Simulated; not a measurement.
System: MgTe (Fm-3m), space group Fm-3m.

The structure is cubic, space group Fm-3m (No. 225). The conventional cell has a = 5.846 Å, b = 5.846 Å, c = 5.846 Å, α = 90.00°, β = 90.00°, γ = 90.00°. Mg has 6 Te at 2.92 Å nearest. Te has 6 Mg at 2.92 Å nearest. Farther neighbours and most contacts between anions are not listed.

```yaml
crystal:
  lattice:
    - [0.00000, 2.92323, 2.92323]
    - [2.92323, 0.00000, 2.92323]
    - [2.92323, 2.92323, 0.00000]
  atoms:
    - { symbol: Mg, position: [0.00000, 0.00000, 0.00000] }
    - { symbol: Te, position: [0.50000, 0.50000, 0.50000] }
```

Level of theory: DFT LDA, scalar-relativistic, plane waves, PAW; PAW set soft_1. Run with cutoff 420 eV, 12×12×12 k-mesh, fixed occupations, PAW set soft 1. Spin-orbit coupling is left out, which can matter for the heavy elements here. The PAW files were made for PBE and serve the other functionals too.

Q: Give the static dielectric tensor (ions relaxed, fixed cell) at this level of theory.

Cubic symmetry reduces a second-rank tensor to one number. Polar modes add to the electronic screening, so the static value lies above ε∞ (8.95 on average), here by 13.22. The static dielectric tensor (ions relaxed, fixed cell) is isotropic, 22.17.

Static dielectric tensor (ions relaxed, fixed cell):

```
22.17  0.00  0.00
 0.00 22.17  0.00
 0.00  0.00 22.17
```

Cost of the run (DFPT phonons, LDA, MgTe, 2 atoms, k-mesh 12×12×12, cutoff 420 eV): 32 s of wall time on 4 threads of Arm Neoverse V2, shared host.

[Logs are printed without paths, hosts, clocks, repeated set-up lines and the standing remarks that a program may print on its own settings, such as how far it seeks lower states.]

[Hosts, paths, dates, database ids (printed as entryN), source tags and the programs' standing remarks are cut or masked in the printed files.]
